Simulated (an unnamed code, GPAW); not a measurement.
# Dielectric function and optical constants of BaHg2N2 (model structure)

Aim: the dielectric function of BaHg2N2 (model structure), and the optical constants that follow from it. The cell was made here by substitution or stacking, whether or not such a phase is known. It was built so: All Cd replaced by Hg and P replaced by N in the P-3m1 structure of BaCd2P2. The cell is first relaxed with the unnamed code.

Method: DFT, RPBE, plane-wave PAW (GPAW data sets), scalar-relativistic, RPA, optical limit, in GPAW 26.7.0.

Most raw output is cut from this account.

### Step 1. The structure

Symmetry: P-3m1, No. 164, trigonal system. The conventional cell has a = 3.903 Å, b = 3.903 Å, c = 6.697 Å, α = 90.00°, β = 90.00°, γ = 120.00°. Nearest to Hg lie 4 N at 2.35 to 2.42 Å. Nearest to Ba lie 6 N at 2.88 Å. N has 4 Hg at 2.35 to 2.42 Å and 3 Ba at 2.88 Å nearest. All Cd replaced by Hg and P replaced by N in the P-3m1 structure of BaCd2P2. Farther neighbours and most contacts between anions are not listed.

### Step 2. Relaxation

Spectra hang on bond lengths, so the cell is first brought to its minimum.

This step: DFT, RPBE, plane-wave PAW, default files, scalar-relativistic, relaxation (unnamed code).

Contents of input.yaml:

```yaml
crystal:
  lattice:
    - [3.90250873, 0.0, 0.0]
    - [-1.95125437, 3.3796717, 0.0]
    - [0.0, 0.0, 6.6972471]
  atoms:
    - { symbol: Hg, position: [0.33333333, 0.66666667, 0.63031196] }
    - { symbol: Hg, position: [0.66666667, 0.33333333, 0.36968804] }
    - { symbol: Ba, position: [0.0, 0.0, 0.0] }
    - { symbol: "N", position: [0.33333333, 0.66666667, 0.26842855] }
    - { symbol: "N", position: [0.66666667, 0.33333333, 0.73157145] }
kpoints:
  mp_grid: { grid: [7, 7, 4] }
scf:
  occupations: { method: fermi_dirac, width: 0.05 }
hamiltonian:
  xc: rpbe
output:
  forces: true
  stress: true
relax:
  f_tol: 0.02
  max_steps: 50
  cell: {}
```

Command:

```sh
dft run input.yaml --threads 1 --pin off --max-ram 4096MiB --backend cpu --events-out ev --progress --plain --runs-dir out
```

The job ended after 47 s (1 thread of Arm Neoverse V2, shared host; peak memory 0.41 GiB).

The steps of the relaxation:

```
step  energy less that of the first step (eV)  largest force component (eV/Å)  pressure (GPa)  volume (Å³)
   1                                   0.0000                          1.1620           13.02        88.33
   2                                  -0.5448                          0.3208           -0.60       100.92
   3                                  -0.5762                          0.1444            0.02        99.69
   4                                  -0.5826                          0.1253           -1.01       100.99
   5                                  -0.5909                          0.0431           -0.13        99.70
   6                                  -0.5920                          0.0200           -0.01        99.56
   7                                  -0.5922                          0.0004            0.00        99.57
  8*                                  -0.6151                          0.0017            0.29        99.57
   9                                  -0.6152                          0.0011            0.02        99.99
  10                                  -0.6151                          0.0003            0.00       100.03
 11*                                  -0.6157                          0.0002            0.00       100.03
```

Relaxation steps marked * repeat the geometry before them on a plane-wave basis chosen anew for their cell, so energy and pressure can jump there.

Forces are held to the 12 operations that the run works with; a distortion that breaks them can't arise in this run.

```
conventional cell, symmetrised  before  after   change
                         a (Å)   3.903  4.029   +3.2 %
                         b (Å)   3.903  4.029   +3.2 %
                         c (Å)   6.697  7.117   +6.3 %
              volume (Å³/atom)   17.67  20.01  +13.2 %
```

The atoms that moved most (Å, as changes of fractional coordinates times the final cell):

```
atom     dx     dy      dz  length
  N4  0.000  0.000  -0.159   0.159
  N5  0.000  0.000   0.159   0.159
 Hg1  0.000  0.000   0.112   0.112
 Hg2  0.000  0.000  -0.112   0.112
```

Final coordinates:

```
Hg Ba N
1.0
     4.02850    0.00000    0.00000
    -2.01425    3.48879    0.00000
     0.00000    0.00000    7.11711
Hg Ba N
2 1 2
Direct
  0.33333 0.66667 0.64600
  0.66667 0.33333 0.35400
  0.00000 0.00000 0.00000
  0.33333 0.66667 0.24606
  0.66667 0.33333 0.75394
```

The relaxation ends with a largest force component of 2.0e-4 eV/Å and a pressure of 0.00 GPa.

### Step 3. Ground state

First the ground state: is it a metal or has it a gap?

This step: DFT, RPBE, plane-wave PAW (GPAW data sets), scalar-relativistic, ground state (GPAW 26.7.0).

Contents of gs.py:

```python
from ase import Atoms
from ase.dft.bandgap import bandgap
from gpaw import GPAW, PW, FermiDirac

atoms = Atoms(['Hg', 'Hg', 'Ba', 'N', 'N'],
              cell=[[4.02850461, 0.00000000, 0.00000000],
                    [-2.01425231, 3.48878733, 0.00000000],
                    [0.00000000, 0.00000000, 7.11711342]],
              scaled_positions=[[0.33333333, 0.66666667, 0.64600289],
                                [0.66666667, 0.33333333, 0.35399711],
                                [0.00000000, 1.00000000, 1.00000000],
                                [0.33333333, 0.66666667, 0.24605802],
                                [0.66666667, 0.33333333, 0.75394198]],
              pbc=[True, True, True])
atoms.calc = GPAW(mode=PW(400), xc='RPBE', kpts={'size': (7, 7, 3), 'gamma': True},
                  occupations=FermiDirac(0.05), maxiter=150, txt='gs.txt')
print('energy (eV)', atoms.get_potential_energy())
print('Fermi level (eV)', atoms.calc.get_fermi_level())
print('valence electrons', atoms.calc.get_number_of_electrons())
print('gap (eV)', bandgap(atoms.calc, output=None)[0])
print('direct gap (eV)', bandgap(atoms.calc, direct=True, output=None)[0])
atoms.calc.write('gs.gpw')
```

Command:

```sh
OMP_NUM_THREADS=1 python gs.py
```

This step gave:

- energy: -12.75 eV
- Fermi energy: 7.095 eV
- electrons: 56

There are states at the Fermi level within the smearing, so the occupations stay smeared and the carriers get a Drude term.

### Step 4. Bands for the response

At the fixed density, many empty bands are solved on the mesh of the response, since the spectrum sums over them.

This step: DFT, RPBE, plane-wave PAW (GPAW data sets), scalar-relativistic, bands at fixed density (GPAW 26.7.0).

Contents of nscf.py:

```python
from ase.dft.bandgap import bandgap
from gpaw import GPAW, FermiDirac

calc = GPAW('gs.gpw').fixed_density(kpts={'size': (12, 12, 6), 'gamma': True}, nbands=58, convergence={'bands': 52},
                                    occupations=FermiDirac(0.05), txt='nscf.txt')
print('gap (eV)', bandgap(calc, output=None)[0])
print('direct gap (eV)', bandgap(calc, direct=True, output=None)[0])
calc.write('full.gpw', mode='all')
```

Command:

```sh
OMP_NUM_THREADS=1 python nscf.py
```

### Step 5. Dielectric function, RPA

Local fields let the induced charge screen the field inside the cell, which as a rule lowers ε, most along directions where the density is uneven.

This step: DFT, RPBE, plane-wave PAW (GPAW data sets), scalar-relativistic, RPA, optical limit (GPAW 26.7.0).

Contents of df.py:

```python
from gpaw.response.df import DielectricFunction

df = DielectricFunction('full.gpw', frequencies={'type': 'nonlinear', 'domega0': 0.03, 'omega2': 8},
                        ecut=50,
                        eta=0.05,
                        nbands=52,
                        rate=0.1,
                        txt='df.txt')
for direction in ['x', 'z']:
    df.get_dielectric_function(xc='RPA', direction=direction, filename=f'df_{direction}.csv')
```

Command:

```sh
OMP_NUM_THREADS=1 python df.py
```

Some rows of df_x.csv (energy; Re and Im without local fields; Re and Im with them):

```text
0.000000, 206.113726, 0.000000, 205.083155, 0.000000
0.460735, 19.880246, 16.779467, 18.696689, 16.548077
0.943989, 5.912322, 15.755628, 5.010829, 15.329654
1.451455, 7.117804, 11.335712, 6.831004, 10.441511
1.984998, 3.576901, 8.152974, 3.208551, 7.937271
2.546682, 5.746185, 10.438079, 5.747039, 9.636252
3.138794, 3.675286, 8.733455, 3.662212, 8.065806
3.763875, 3.006915, 9.018429, 3.469387, 8.495144
4.424758, 0.754219, 7.403242, 0.753269, 7.511290
5.124608, 0.472447, 6.099699, -0.394338, 6.326618
5.866977, 1.249006, 5.344280, 0.908711, 4.625802
6.655862, 0.352597, 4.229882, 0.168662, 3.762183
7.495775, 0.153689, 5.076135, 0.084734, 4.099066
8.391833, -1.193987, 3.388079, -0.644761, 3.057319
9.349861, -0.889386, 2.468359, -0.466897, 2.566330
10.376517, -0.057206, 1.723096, -0.076923, 1.695766
11.479449, -0.237045, 1.458993, -0.305472, 1.480236
12.667487, 0.271615, 1.153842, 0.026407, 1.012686
13.950874, 0.649962, 1.218671, 0.325093, 0.892553
15.341572, 0.675296, 1.546846, 0.564802, 0.848195
```

The Im ε has structure finer than the step of the table below, so its rows give means over 0.5 eV, whole bins alone (the curve runs from 0.305 to 15.9 eV). Peaks (eV: height): E ∥ x 0.52: 18.2, 0.75: 17.9, 0.88: 19.1, 1.18: 13.8, 1.73: 15.9, 2.59: 9.84; E ∥ z 0.59: 14.4, 1.35: 10.7, 1.88: 14.1, 3.02: 8.45, 5.32: 7.48, 6.87: 6.19.

Sum at mesh points, not converged in k. Table of Im ε by photon energy; means over each step:

```
photon energy (eV)  E ∥ x  E ∥ z
               1.0   14.3   7.54
               1.5   11.4   8.65
               2.0   9.66   9.84
               2.5   8.18   6.63
               3.0   7.49   6.51
               3.5   7.16   5.35
               4.0   7.96   5.34
               4.5   6.91   4.33
               5.0   5.94   6.04
               5.5   4.92   5.73
               6.0   4.42   5.15
               6.5   4.03   5.18
               7.0   3.70   5.58
               7.5   3.71   4.77
               8.0   3.61   3.27
               8.5   2.90   2.76
               9.0   2.48   2.91
               9.5   2.33   2.67
              10.0   1.60   2.14
              10.5   1.82   1.94
              11.0   1.87   1.68
              11.5   1.40   1.72
              12.0   1.14   1.65
              12.5   1.06   1.31
              13.0  0.931   1.10
              13.5  0.914  0.947
              14.0  0.837   1.02
              14.5  0.849  0.917
              15.0  0.828  0.932
              15.5  0.870  0.987
```

Values under 1 per cm are given as 1; sum at mesh points, not converged in k. The absorption coefficient by photon energy:

```
photon energy (eV)  E ∥ x (1/cm)  E ∥ z (1/cm)
             0.492         93042         41748
             1.010         1.7e5         98656
             1.486         2.4e5         1.7e5
             1.985         3.3e5         3.9e5
             2.508         3.7e5         3.1e5
             3.018         4.6e5         4.9e5
             3.510         4.9e5         4.8e5
             3.980         7.1e5         5.0e5
             4.516         8.3e5         4.3e5
             4.981         7.7e5         6.0e5
             5.515         9.0e5         9.0e5
             6.021         9.3e5         8.5e5
             6.494         9.3e5         7.8e5
             6.985         9.9e5         1.2e6
             7.496         1.1e6         1.2e6
             8.026         1.2e6         1.2e6
             8.516         1.2e6         1.1e6
             9.023         1.2e6         1.2e6
             9.483         1.2e6         1.3e6
            10.026         9.8e5         1.2e6
            10.519         9.4e5         1.1e6
            11.029         1.3e6         1.1e6
            11.479         1.1e6         1.1e6
            12.023         9.6e5         1.1e6
            12.504         9.5e5         1.1e6
            13.000         8.2e5         1.0e6
            13.512         8.6e5         8.3e5
            14.040         8.0e5         9.6e5
            14.493         7.7e5         8.4e5
            14.960         7.2e5         8.2e5
            15.536         7.3e5         9.0e5
```

The reflectivity at normal incidence has structure finer than the step of the table below, so its rows give means over 0.5 eV, whole bins alone (the curve runs from 0.305 to 15.9 eV). Peaks (eV: height): E ∥ x 0.91: 48.1, 1.77: 45.3, 2.59: 36.2, 4.56: 35.5, 5.12: 36.1, 5.97: 31.1, 9.68: 34.6; E ∥ z 0.59: 44.5, 1.35: 37.8, 1.88: 42.8, 3.02: 33.2, 5.47: 34.7, 7.61: 37.6, 9.68: 30.3.

Sum at mesh points, not converged in k. Reflectivity at normal incidence against photon energy; means over each step:

```
photon energy (eV)  E ∥ x (%)  E ∥ z (%)
               1.0       42.6       35.1
               1.5       38.5       34.8
               2.0       36.4       36.2
               2.5       32.6       28.7
               3.0       31.2       28.7
               3.5       30.4       25.1
               4.0       34.0       25.1
               4.5       34.0       21.4
               5.0       32.6       27.1
               5.5       31.0       29.3
               6.0       27.9       25.5
               6.5       27.6       26.7
               7.0       26.3       31.6
               7.5       25.9       34.4
               8.0       29.2       32.8
               8.5       29.9       25.4
               9.0       27.0       26.2
               9.5       29.8       27.7
              10.0       24.1       25.9
              10.5       19.0       22.9
              11.0       25.3       22.1
              11.5       24.7       20.0
              12.0       20.7       20.9
              12.5       17.8       22.7
              13.0       14.5       19.6
              13.5       11.9       13.7
              14.0       9.78       12.5
              14.5       7.65       10.6
              15.0       6.88       8.55
              15.5       6.14       9.56
```

The loss function −Im 1/ε at q → 0 has structure finer than the step of the table below, so its rows give means over 0.5 eV, whole bins alone (the curve runs from 0.305 to 15.9 eV). Peaks (eV: height): E ∥ x 10.10: 0.626, 13.00: 1.11, 14.13: 1.12; E ∥ z 13.43: 1.09, 14.49: 1.06, 15.83: 1.04.

Sum at mesh points, not converged in k. The loss function −Im 1/ε at q → 0 by energy loss; means over each step:

```
energy loss (eV)   E ∥ x   E ∥ z
             1.0  0.0502  0.0390
             1.5  0.0588  0.0539
             2.0  0.0947  0.0869
             2.5  0.0920   0.106
             3.0   0.107   0.110
             3.5   0.112   0.142
             4.0   0.117   0.145
             4.5   0.144   0.141
             5.0   0.168   0.119
             5.5   0.204   0.173
             6.0   0.226   0.169
             6.5   0.249   0.179
             7.0   0.271   0.179
             7.5   0.269   0.204
             8.0   0.273   0.287
             8.5   0.328   0.358
             9.0   0.390   0.340
             9.5   0.392   0.361
            10.0   0.591   0.450
            10.5   0.550   0.508
            11.0   0.511   0.584
            11.5   0.672   0.580
            12.0   0.859   0.599
            12.5   0.942   0.740
            13.0    1.05   0.904
            13.5    1.03    1.02
            14.0    1.04   0.936
            14.5   0.915   0.984
            15.0   0.881   0.884
            15.5   0.782   0.879
```

The Im ε, E ∥ x has structure finer than the step of the table below, so its rows give means over 0.5 eV, whole bins alone (the curve runs from 0.305 to 15.9 eV). Peaks (eV: height): without local fields 0.52: 18.7, 0.75: 18.5, 0.88: 19.5, 1.18: 14.4, 1.73: 16.7, 2.55: 10.4; with local fields 0.52: 18.2, 0.75: 17.9, 0.88: 19.1, 1.18: 13.8, 1.73: 15.9, 2.59: 9.84.

Sum at mesh points, not converged in k. Table of Im ε, E ∥ x by photon energy; means over each step:

```
photon energy (eV)  without local fields  with local fields
               1.0                  14.9               14.3
               1.5                  12.3               11.4
               2.0                  9.97               9.66
               2.5                  8.61               8.18
               3.0                  8.01               7.49
               3.5                  7.70               7.16
               4.0                  8.03               7.96
               4.5                  6.82               6.91
               5.0                  5.90               5.94
               5.5                  5.49               4.92
               6.0                  4.98               4.42
               6.5                  4.52               4.03
               7.0                  4.22               3.70
               7.5                  4.63               3.71
               8.0                  4.36               3.61
               8.5                  3.16               2.90
               9.0                  2.53               2.48
               9.5                  2.14               2.33
              10.0                  1.57               1.60
              10.5                  1.87               1.82
              11.0                  1.83               1.87
              11.5                  1.37               1.40
              12.0                  1.15               1.14
              12.5                  1.15               1.06
              13.0                  1.08              0.931
              13.5                  1.09              0.914
              14.0                  1.15              0.837
              14.5                  1.44              0.849
              15.0                  1.38              0.828
              15.5                  1.60              0.870
```

Optical constants at common wavelengths, from n + ik = √ε:

```
wavelength (nm)   n x    k x  R (%) x  1/α x   n z    k z  R (%) z   1/α z
           1550  3.99  1.971     44.6  63 nm  3.40  1.055     33.6  117 nm
           1064  3.52  1.943     41.8  44 nm  3.62  1.143     36.1   74 nm
            800  3.19  1.403     34.7  45 nm  3.29  1.018     32.3   63 nm
            532  2.59  1.480     31.3  29 nm  2.59  1.366     29.8   31 nm
            450  2.38  1.664     32.9  22 nm  2.25  1.380     27.8   26 nm
            248  1.89  1.573     30.2  13 nm  2.43  1.236     26.9   16 nm
            193  1.41  1.477     29.4  10 nm  1.68  1.294     24.2   12 nm
```

A polished face would reflect 31 % of daylight and look faintly pink-red (CIE x = 0.328, y = 0.328 under D65).

### Step 6. What came out

In words: At this level (RPBE, RPA) BaHg2N2 is a metal. The mesh is too coarse to trust the carriers' weight, the reflectivity or the colour to better than tens of per cent. The cell grew by 13.2 % in volume. A polished face would reflect 31 % of daylight and look faintly pink-red (CIE x = 0.328, y = 0.328 under D65). The carriers' damping of 0.1 eV is typed, not computed; it shapes the response at the lowest energies. Spin-orbit coupling is left out although heavy atoms are present. The curves end at 16 eV, about where the summed bands run out. The cell grew by 13 % in the relaxation, which can come from the guessed start or, where layers or molecules are weakly bound, from the missing dispersion term; a larger cell lowers ε. In this version of GPAW the matrix elements of the optical limit are incomplete, which can lower ε − 1 by up to a tenth where first-row anions or d states rule, and shift it by more in d metals. GPAW's carrier term has the form −ωp²/(ω + i·rate)², which damps like twice the rate and fails at low energy, so the curves leave the lowest energies out. The sum runs over mesh points 0.15 Å⁻¹ apart with no interpolation, so peaks are partly noise of the mesh, and the Drude plasma energy, a sum over the Fermi surface, isn't converged.

[Machine, clock and banner lines and Python warnings are left out of the logs.]

[Logs are printed without paths, hosts, clocks, repeated set-up lines and the standing remarks that a program may print on its own settings, such as how far it seeks lower states.]

[Hosts, paths, dates, database ids (printed as entryN), source tags and the programs' standing remarks are cut or masked in the printed files.]
